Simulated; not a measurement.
## 23Na NMR of paramagnetic Na4FeO3

How far does Fe shift the 23Na and 17O resonances of Na4FeO3 at 320 K?

Program: an electronic-structure code. Level of theory: DFT, PBEsol+U, plane-wave PAW, default files (PAW set soft_2), collinear spin, scalar-relativistic. Results are calculated unless marked as measured.

**1. Set-up**

The structure is monoclinic, space group Cc (No. 9). The conventional cell has a = 10.967 Å, b = 5.820 Å, c = 8.224 Å, α = 90.00°, β = 114.00°, γ = 90.00°. Nearest to Fe lie 3 O at 1.88 to 1.91 Å. Nearest to Na lie 4 O at 2.30 to 2.60 Å. Na has 4 O at 2.36 to 2.59 Å nearest. Na has 3 O at 2.21 to 2.28 Å nearest. Na has 4 O at 2.31 to 2.39 Å nearest. Nearest to O lie 1 Fe at 1.89 Å and 5 Na at 2.21 to 2.59 Å. Farther neighbours and most contacts between anions are not listed.

The cell is an entry of the Crystallography Open Database; it need not be the form that is stable at ambient conditions. The atoms were relaxed beforehand at this level of theory at fixed cell, with all moments parallel.

**2. The ferromagnetic state**

With all Fe moments parallel, the spin density at each nucleus is that of the fully magnetised paramagnet. A Hubbard U holds the open shell closer to the ion than the plain functional does, which changes how much spin reaches the ligands.

input.yaml reads:

```yaml
crystal:
  lattice:
    - [5.4835, -2.91, 0.0]
    - [5.4835, 2.91, 0.0]
    - [-3.3450021527, 0.0, 7.5129978437]
  atoms:
    - { symbol: Fe, position: [0.6265395527, 0.3317194844, 0.7477676284], spin: 4.0 }
    - { symbol: Fe, position: [0.3317194844, 0.6265395527, 0.2477676284], spin: 4.0 }
    - { symbol: Na, position: [0.7280581807, 0.0407195709, 0.0335894505] }
    - { symbol: Na, position: [0.0407195709, 0.7280581807, 0.5335894505] }
    - { symbol: Na, position: [0.0966871208, 0.5157731752, 0.8478795236] }
    - { symbol: Na, position: [0.5157731752, 0.0966871208, 0.3478795236] }
    - { symbol: Na, position: [0.2751558509, 0.9502280345, 0.9437146873] }
    - { symbol: Na, position: [0.9502280345, 0.2751558509, 0.4437146873] }
    - { symbol: Na, position: [0.8682581374, 0.5492460193, 0.1316595783] }
    - { symbol: Na, position: [0.5492460193, 0.8682581374, 0.6316595783] }
    - { symbol: O, position: [0.8840761698, 0.9882179719, 0.7958740071] }
    - { symbol: O, position: [0.9882179719, 0.8840761698, 0.2958740071] }
    - { symbol: O, position: [0.313266739, 0.3173204106, 0.6071869332] }
    - { symbol: O, position: [0.3173204106, 0.313266739, 0.1071869332] }
    - { symbol: O, position: [0.6389174146, 0.6598161672, 0.3434281915] }
    - { symbol: O, position: [0.6598161672, 0.6389174146, 0.8434281915] }
magnetization:
  spin_polarized: true
kpoints:
  mp_grid: { grid: [4, 4, 3] }
scf:
  lower_state_search: "off"
  occupations: { method: fermi_dirac, width: 0.02 }
hamiltonian:
  xc: pbesol
  hubbard: [{ species: Fe, l: d, u_eff: 4 }]
output:
  efg:
    contact_densities: true
    quadrupole_moments_barn: { Na: 0.104, O: -0.02558 }
  forces: false
  write_density: true
  write_potential: true
  elf: true
  volumetric_format: npy
```

Started as:

```sh
dft run input.yaml --threads 4 --pin off --max-ram 8192MiB --backend cpu --events-out ev --progress --plain --runs-dir out
```

Numbers of over 12 decimals in the logs are rounded to 6 here.

Log:

```text
[a pick of lines, long numbers rounded; other set-up, energy and force rows are left out]
Functional definition: PBEsol
Crystal: 16 atoms, lattice volume = 239.770 Å³
Basis set: ecut = 420 eV, 4687 PW (Γ)
Symmetry: 2 space group operations
Magnetic group: BNS 9.37 (UNI 44), of the structure as read, at distance tolerance 6.2e-5 Å
k-points: 17 of 48 (time reversal used)
Functional: x = pbesol(κ = 0.804, μ = 0.123457), c = pbesol(β = 0.046)
SCF iter   1: F=—  HF=-24075.262202 eV  |F-HF|=—  |Δ(HF+E_count)|=         —  Δρ=5.17e-2 (↑4.49e-2 ↓5.17e-2)  dr2=1.56e1  dr2_m=5.47e-1  M=8.463 μB ∫|m|=8.887 μB  β_m=0.30  ethr=3.10e-3  ⟨swp⟩=6.0  Hψ=10452  notcnv=0  defer=18
preconditioner: auto → Resta (q_TF=auto, 2.494 Å⁻¹)  ε∞=4.2  [insulator: Δε(μ)=0.117 eV  Ē_g=10.447 eV  σ=0.020 eV  W_gap=0.83  n_scr=62 (ndim 8)  ℏωp=18.6 eV  f_vac=0.000  D(μ)=1.04/eV (n_scr^D=2)  ε∞_Penn≈4.2]
SCF iter   2: F=—  HF=-24071.981788 eV  |F-HF|=—  |Δ(HF+E_count)|=    3.28e0  Δρ=2.80e-2 (↑2.33e-2 ↓2.80e-2)  dr2=4.76e0  dr2_m=3.19e-1  M=8.297 μB ∫|m|=8.824 μB  β_m=0.30  ethr=3.10e-3  ⟨swp⟩=3.0  Hψ=6052  notcnv=0  defer=375
preconditioner: auto → Kerker (q_TF=auto, 2.494 Å⁻¹)  [metal: Δε(μ)=0.018 eV  Ē_g=10.884 eV  σ=0.020 eV  W_gap=0.22  n_scr=62 (ndim 8)  ℏωp=18.6 eV  f_vac=0.000  D(μ)=4.05/eV (n_scr^D=22)]
SCF iter   3: F=—  HF=-24071.626615 eV  |F-HF|=—  |Δ(HF+E_count)|=   3.55e-1  Δρ=2.06e-2 (↑1.63e-2 ↓2.06e-2)  dr2=2.71e0  dr2_m=1.63e-1  M=8.042 μB ∫|m|=8.656 μB  β_m=0.65  ethr=3.10e-3  ⟨swp⟩=2.0  Hψ=2991  notcnv=0  defer=375
SCF iter   4: F=—  HF=-24071.718049 eV  |F-HF|=—  |Δ(HF+E_count)|=   9.14e-2  Δρ=8.24e-3 (↑8.24e-3 ↓6.17e-3)  dr2=5.73e-1  dr2_m=2.26e-2  M=8.000 μB ∫|m|=8.448 μB  β_m=0.69  ethr=1.93e-3  ⟨swp⟩=2.6  Hψ=5626  notcnv=0  defer=366
SCF iter   5: F=—  HF=-24071.692235 eV  |F-HF|=—  |Δ(HF+E_count)|=   2.58e-2  Δρ=8.00e-3 (↑3.74e-3 ↓8.00e-3)  dr2=3.31e-1  dr2_m=1.36e-2  M=8.000 μB ∫|m|=8.330 μB  β_m=0.64  ethr=4.09e-4  ⟨swp⟩=2.6  Hψ=6226  notcnv=0  defer=378
SCF iter   6: F=—  HF=-24071.650352 eV  |F-HF|=—  |Δ(HF+E_count)|=   4.19e-2  Δρ=2.62e-3 (↑2.62e-3 ↓2.14e-3)  dr2=9.01e-2  dr2_m=2.01e-3  M=8.000 μB ∫|m|=8.326 μB  β_m=0.74  ethr=2.36e-4  ⟨swp⟩=2.5  Hψ=5813  notcnv=0  defer=376
SCF iter   7: F=—  HF=-24071.653512 eV  |F-HF|=—  |Δ(HF+E_count)|=   3.16e-3  Δρ=1.27e-3 (↑1.27e-3 ↓1.16e-3)  dr2=2.22e-2  dr2_m=2.00e-4  M=8.000 μB ∫|m|=8.305 μB  β_m=0.78  ethr=6.44e-5  ⟨swp⟩=2.1  Hψ=3772  notcnv=0  defer=376
preconditioner: auto → Resta (q_TF=auto, 2.494 Å⁻¹)  ε∞=2.8  [insulator: Δε(μ)=1.057 eV  Ē_g=18.802 eV  σ=0.020 eV  W_gap=1.00  n_scr=62 (ndim 8)  ℏωp=24.9 eV  f_vac=0.132  D(μ)=0.00/eV (n_scr^D=0)  ε∞_Penn≈2.8]
SCF iter   8: F=—  HF=-24071.653987 eV  |F-HF|=—  |Δ(HF+E_count)|=   4.75e-4  Δρ=5.63e-4 (↑4.33e-4 ↓5.63e-4)  dr2=2.58e-3  dr2_m=2.69e-4  M=8.000 μB ∫|m|=8.301 μB  β_m=0.89  ethr=1.58e-5  ⟨swp⟩=2.0  Hψ=3804  notcnv=0  defer=376
SCF iter   9: F=—  HF=-24071.654753 eV  |F-HF|=—  |Δ(HF+E_count)|=   7.66e-4  Δρ=2.23e-4 (↑1.90e-4 ↓2.23e-4)  dr2=3.10e-4  dr2_m=2.13e-5  M=8.000 μB ∫|m|=8.309 μB  β_m=0.90  ethr=1.84e-6  ⟨swp⟩=2.2  Hψ=4034  notcnv=0  defer=376
SCF iter  10: F=—  HF=-24071.654882 eV  |F-HF|=—  |Δ(HF+E_count)|=   1.29e-4  Δρ=2.44e-4 (↑2.25e-4 ↓2.44e-4)  dr2=4.75e-4  dr2_m=4.99e-6  M=8.000 μB ∫|m|=8.311 μB  β_m=0.70  ethr=2.21e-7  ⟨swp⟩=2.0  Hψ=3704  notcnv=0  defer=376
SCF iter  11: F=—  HF=-24071.654807 eV  |F-HF|=—  |Δ(HF+E_count)|=   7.47e-5  Δρ=5.39e-5 (↑4.25e-5 ↓5.39e-5)  dr2=1.16e-5  dr2_m=1.43e-6  M=8.000 μB ∫|m|=8.312 μB  β_m=0.85  ethr=2.21e-7  ⟨swp⟩=2.0  Hψ=3672  notcnv=0  defer=376
SCF iter  12: F=—  HF=-24071.655019 eV  |F-HF|=—  |Δ(HF+E_count)|=   2.12e-4  Δρ=3.42e-5 (↑9.80e-6 ↓3.42e-5)  dr2=1.44e-6  dr2_m=6.01e-7  M=8.000 μB ∫|m|=8.312 μB  β_m=0.92  ethr=8.29e-9  ⟨swp⟩=2.0  Hψ=4418  notcnv=0  defer=376
SCF iter  13: F=—  HF=-24071.655026 eV  |F-HF|=—  |Δ(HF+E_count)|=   7.40e-6  Δρ=2.40e-5 (↑8.35e-6 ↓2.40e-5)  dr2=6.86e-7  dr2_m=2.82e-7  M=8.000 μB ∫|m|=8.312 μB  β_m=0.96  ethr=1.03e-9  ⟨swp⟩=2.0  Hψ=5075  notcnv=0  defer=376
SCF iter  14: F=—  HF=-24071.655033 eV  |F-HF|=—  |Δ(HF+E_count)|=   6.24e-6  Δρ=9.77e-6 (↑7.36e-6 ↓9.77e-6)  dr2=3.50e-7  dr2_m=4.46e-8  M=8.000 μB ∫|m|=8.312 μB  β_m=0.98  ethr=4.90e-10  ⟨swp⟩=2.1  Hψ=5067  notcnv=0  defer=376
SCF iter  15: F=—  HF=-24071.655034 eV  |F-HF|=—  |Δ(HF+E_count)|=   1.02e-6  Δρ=1.25e-5 (↑1.15e-5 ↓1.25e-5)  dr2=1.19e-6  dr2_m=1.22e-8  M=8.000 μB ∫|m|=8.312 μB  β_m=0.74  ethr=2.50e-10  ⟨swp⟩=2.0  Hψ=5064  notcnv=0  defer=376
SCF iter  16: F=-24071.655034 eV  HF=-24071.655034 eV  |F-HF|=3.89e-8  |Δ(HF+E_count)|=   2.11e-7  Δρ=3.77e-6 (↑3.77e-6 ↓3.47e-6)  dr2=9.97e-8  dr2_m=4.44e-9  M=8.000 μB ∫|m|=8.312 μB  ethr=7.14e-11  ⟨swp⟩=9.1  Hψ=12643  notcnv=0
SCF 1 converged in 16 iterations: F = -24071.655034 eV  dr2 = 9.97e-8
SCF converged after 16 iterations
Magnetization: 8.0000 μB (74.0000 up, 66.0000 down)
Absolute magnetization: 8.3140 μB (∫|ρ↑−ρ↓|, with the PAW one-centre terms)
Per-site moments (μB) at R_I (Å): [(3.168183, 0.776678), (3.168183, 0.776678), (0.000809486, 0.946706), (0.000809486, 0.946706), (3.4992199040874995e-5, 0.971508), (3.4992199041175665e-5, 0.971508), (0.00227474, 0.910404), (0.00227474, 0.910404), (0.00126253, 0.954861), (0.00126253, 0.954861), (0.113012, 0.781523), (0.113012, 0.781523), (0.106023, 0.786098), (0.106023, 0.786098), (0.095303, 0.776678), (0.095303, 0.776678)]
Free energy (F): -24071.655034 eV
Fermi energy:    5.173267 eV
--- PAW observables at the nuclei: V_zz in 10²¹ V/m², potentials from the cell's mean, atoms counted from 1 ---
  atom   1  Fe V_zz =    -4.316923   η = 0.6597   by run symmetry: allowed
            electrostatic potential = -3199.068027 V   contact ρ = 100347.528225 e/Å³   contact ρ_s (e/Å³): all electrons -3.735897, valence +4.927679
  atom   2  Fe V_zz =    -4.316923   η = 0.6597   by run symmetry: allowed
            electrostatic potential = -3199.068027 V   contact ρ = 100347.528225 e/Å³   contact ρ_s (e/Å³): all electrons -3.735897, valence +4.927679
  atom   3  Na V_zz =    +1.922422   η = 0.6748   by run symmetry: allowed   C_q = +4.8343 MHz
            electrostatic potential = -976.735475 V   contact ρ = 5876.855150 e/Å³   contact ρ_s (e/Å³): all electrons -0.000016, valence +0.000564
  atom   4  Na V_zz =    +1.922422   η = 0.6748   by run symmetry: allowed   C_q = +4.8343 MHz
            electrostatic potential = -976.735475 V   contact ρ = 5876.855150 e/Å³   contact ρ_s (e/Å³): all electrons -0.000016, valence +0.000564
  atom   5  Na V_zz =    +1.663740   η = 0.5701   by run symmetry: allowed   C_q = +4.1838 MHz
            electrostatic potential = -976.526354 V   contact ρ = 5876.771418 e/Å³   contact ρ_s (e/Å³): all electrons -0.033577, valence -0.032521
  atom   6  Na V_zz =    +1.663740   η = 0.5701   by run symmetry: allowed   C_q = +4.1838 MHz
            electrostatic potential = -976.526354 V   contact ρ = 5876.771418 e/Å³   contact ρ_s (e/Å³): all electrons -0.033577, valence -0.032521
  atom   7  Na V_zz =    +2.675159   η = 0.4212   by run symmetry: allowed   C_q = +6.7272 MHz
            electrostatic potential = -976.661539 V   contact ρ = 5876.992526 e/Å³   contact ρ_s (e/Å³): all electrons +0.094190, valence +0.093743
  atom   8  Na V_zz =    +2.675159   η = 0.4212   by run symmetry: allowed   C_q = +6.7272 MHz
            electrostatic potential = -976.661539 V   contact ρ = 5876.992526 e/Å³   contact ρ_s (e/Å³): all electrons +0.094190, valence +0.093743
  atom   9  Na V_zz =    +1.623336   η = 0.7200   by run symmetry: allowed   C_q = +4.0822 MHz
            electrostatic potential = -976.802134 V   contact ρ = 5876.875171 e/Å³   contact ρ_s (e/Å³): all electrons +0.050033, valence +0.048347
  atom  10  Na V_zz =    +1.623336   η = 0.7200   by run symmetry: allowed   C_q = +4.0822 MHz
            electrostatic potential = -976.802134 V   contact ρ = 5876.875171 e/Å³   contact ρ_s (e/Å³): all electrons +0.050033, valence +0.048347
  atom  11  O  V_zz =    -2.632094   η = 0.8762   by run symmetry: allowed   C_q = +1.6280 MHz
            electrostatic potential = -619.522596 V   contact ρ = 2143.644254 e/Å³   contact ρ_s (e/Å³): all electrons +0.289632, valence +0.497556
  atom  12  O  V_zz =    -2.632094   η = 0.8762   by run symmetry: allowed   C_q = +1.6280 MHz
            electrostatic potential = -619.522596 V   contact ρ = 2143.644254 e/Å³   contact ρ_s (e/Å³): all electrons +0.289632, valence +0.497556
  atom  13  O  V_zz =    -2.703795   η = 0.8225   by run symmetry: allowed   C_q = +1.6724 MHz
            electrostatic potential = -619.505097 V   contact ρ = 2143.529980 e/Å³   contact ρ_s (e/Å³): all electrons +0.317268, valence +0.510092
  atom  14  O  V_zz =    -2.703795   η = 0.8225   by run symmetry: allowed   C_q = +1.6724 MHz
            electrostatic potential = -619.505097 V   contact ρ = 2143.529980 e/Å³   contact ρ_s (e/Å³): all electrons +0.317268, valence +0.510092
  atom  15  O  V_zz =    +2.375366   η = 0.6297   by run symmetry: allowed   C_q = -1.4692 MHz
            electrostatic potential = -619.395136 V   contact ρ = 2143.568197 e/Å³   contact ρ_s (e/Å³): all electrons +0.165398, valence +0.344315
  atom  16  O  V_zz =    +2.375366   η = 0.6297   by run symmetry: allowed   C_q = -1.4692 MHz
            electrostatic potential = -619.395136 V   contact ρ = 2143.568197 e/Å³   contact ρ_s (e/Å³): all electrons +0.165398, valence +0.344315
--- Band table (eV; the first three rows and the last of 34) ---
  k-point 0 ↑: bands = ["-83.6060", "-83.6060", "-50.0430", "-50.0430", "-49.9820", "-49.9820", "-49.2954", "-49.2953", "-45.7466", "-45.7462", "-45.6710", "-45.6710", "-45.5685", "-45.5683", "-45.5100", "-45.5095", "-17.9292", "-17.9271", "-17.8843", "-17.8726", "-17.8587", "-17.8517", "-17.8375", "-17.8199", "-17.8013", "-17.7961", "-17.7585", "-17.7485", "-17.7139", "-17.7072", "-17.6998", "-17.6665", "-17.6372",  [...]
  k-point 1 ↑: bands = ["-83.6060", "-83.6060", "-50.0430", "-50.0430", "-49.9820", "-49.9820", "-49.2954", "-49.2953", "-45.7465", "-45.7463", "-45.6710", "-45.6710", "-45.5685", "-45.5684", "-45.5099", "-45.5096", "-17.9289", "-17.9276", "-17.8827", "-17.8742", "-17.8553", "-17.8536", "-17.8399", "-17.8285", "-17.7937", "-17.7901", "-17.7571", "-17.7535", "-17.7160", "-17.7129", "-17.6871", "-17.6706", "-17.6366",  [...]
  k-point 2 ↑: bands = ["-83.6060", "-83.6060", "-50.0430", "-50.0430", "-49.9820", "-49.9820", "-49.2954", "-49.2953", "-45.7465", "-45.7462", "-45.6710", "-45.6709", "-45.5686", "-45.5683", "-45.5100", "-45.5095", "-17.9305", "-17.9243", "-17.8783", "-17.8720", "-17.8565", "-17.8484", "-17.8403", "-17.8293", "-17.7944", "-17.7814", "-17.7646", "-17.7498", "-17.7191", "-17.7113", "-17.6911", "-17.6702", "-17.6430",  [...]
  k-point 16 ↓: bands = ["-79.5395", "-79.5395", "-45.8300", "-45.8299", "-45.8181", "-45.8179", "-45.7522", "-45.7502", "-45.7442", "-45.7423", "-45.6689", "-45.6688", "-45.5680", "-45.5678", "-45.5091", "-45.5088", "-17.9235", "-17.9210", "-17.8724", "-17.8665", "-17.8527", "-17.8512", "-17.8388", "-17.8291", "-17.7779", "-17.7678", "-17.7625", "-17.7573", "-17.7160", "-17.7114", "-17.6868", "-17.6814", "-17.6430", [...]
Occupation matrices written to <dir>
```

Run time: 39 s. Hardware: 4 threads of Arm Neoverse V1, shared host; peak memory 1.1 GiB; 2.4 min of CPU time.

The cell holds 8.00 μB on 2 Fe, so S = 2.00. The contact field is B = (2μ₀/3) μB ρ_s, 7.769 T for 1 e/Å³, and A_iso = γB/(2πS) sums over all ions. The valence part leaves out the polarisation of the shells that the files keep in the core (H has none; for Li and Na most or all inner electrons count as valence):

```tsv
site	atom	atoms in cell	links to Fe	field (T)	valence part (T)	A_iso (MHz)
Na(1)	3	2	4 Fe through links of 96 to 103° (2), 106° (1) and 169° (1)	-1.2e-4	0.00438	-6.8e-4
Na(2)	5	2	4 Fe through links of 90 to 94° (2), 108° (1) and 161° (1)	-0.261	-0.253	-1.47
Na(3)	7	2	3 Fe through links of 104° (1), 114° (1) and 176° (1)	0.732	0.728	4.12
Na(4)	9	2	3 Fe through links of 86 to 95° (3) and 114° (1)	0.389	0.376	2.19
O(1)	11	2	bonded to 1 Fe at 1.89 Å	2.25	3.87	-6.50
O(2)	13	2	bonded to 1 Fe at 1.91 Å	2.46	3.96	-7.12
O(3)	15	2	bonded to 1 Fe at 1.88 Å	1.29	2.68	-3.71
```

Spin density in the ac plane of the conventional cell at fractional y = 0.147, with atoms of Fe and Na within 0.2 Å of it.

Values in e/Å³, 12 rows by 16 columns, each cell a mean:
```
0.0 0.0 0.0 0.0 0.0 0.0 0.0 0.0 0.0 0.0 0.0 0.0 0.0 0.0 0.0 0.0
0.0 0.0 0.0 0.0 0.0 0.0 0.0 0.0 0.0 0.0 0.0 0.0 0.0 0.0 0.0 0.0
0.0 0.0 0.0 0.0 0.0 0.0 0.0 0.0 0.0 0.0 0.0 0.0 0.0 0.0 0.0 0.0
0.0 0.0 0.0 0.0 0.0 0.0 0.0 0.0 0.0 0.0 0.0 0.0 0.0 0.0 0.0 0.0
0.0 0.0 0.0 0.0 0.0 0.0 0.0 0.0 0.0 0.0 0.0 0.0 0.0 0.0 0.0 0.0
0.0 0.0 0.0 0.0 0.0 0.0 0.0 0.0 0.0 0.0 0.0 0.0 0.0 0.0 0.0 0.0
0.0 0.0 0.0 0.0 0.0 0.0 0.0 0.0 0.0 0.0 0.0 0.0 0.0 0.0 0.0 0.0
0.0 0.0 0.0 0.0 0.0 0.0 0.0 0.1 0.3 0.0 0.0 0.0 0.0 0.0 0.0 0.0
0.0 0.0 0.0 0.0 0.0 0.0 0.2 3.0 2.2 0.1 0.0 0.0 0.0 0.0 0.0 0.0
0.0 0.0 0.0 0.0 0.0 0.0 0.4 2.8 0.8 0.0 0.0 0.0 0.0 0.0 0.0 0.0
0.0 0.0 0.0 0.0 0.0 0.0 0.1 0.1 0.0 0.0 0.0 0.0 0.0 0.0 0.0 0.0
0.0 0.0 0.0 0.0 0.0 0.0 0.0 0.0 0.0 0.0 0.0 0.0 0.0 0.0 0.0 0.0
```
Columns run along a (11.0 Å), rows up along c (8.2 Å), edges of the conventional cell, whose origin can differ from the input's. Atoms in or near the plane, at fractional coordinates: Fe at (0.48, 0.25), Na at (0.88, 0.03), Na at (0.11, 0.44), Na at (0.71, 0.63).

[end of part 1 of 2]

[Logs are printed without paths, hosts, clocks, repeated set-up lines and the standing remarks that a program may print on its own settings, such as how far it seeks lower states.]

[Hosts, paths, dates, database ids (printed as entryN), source tags and the programs' standing remarks are cut or masked in the printed files.]
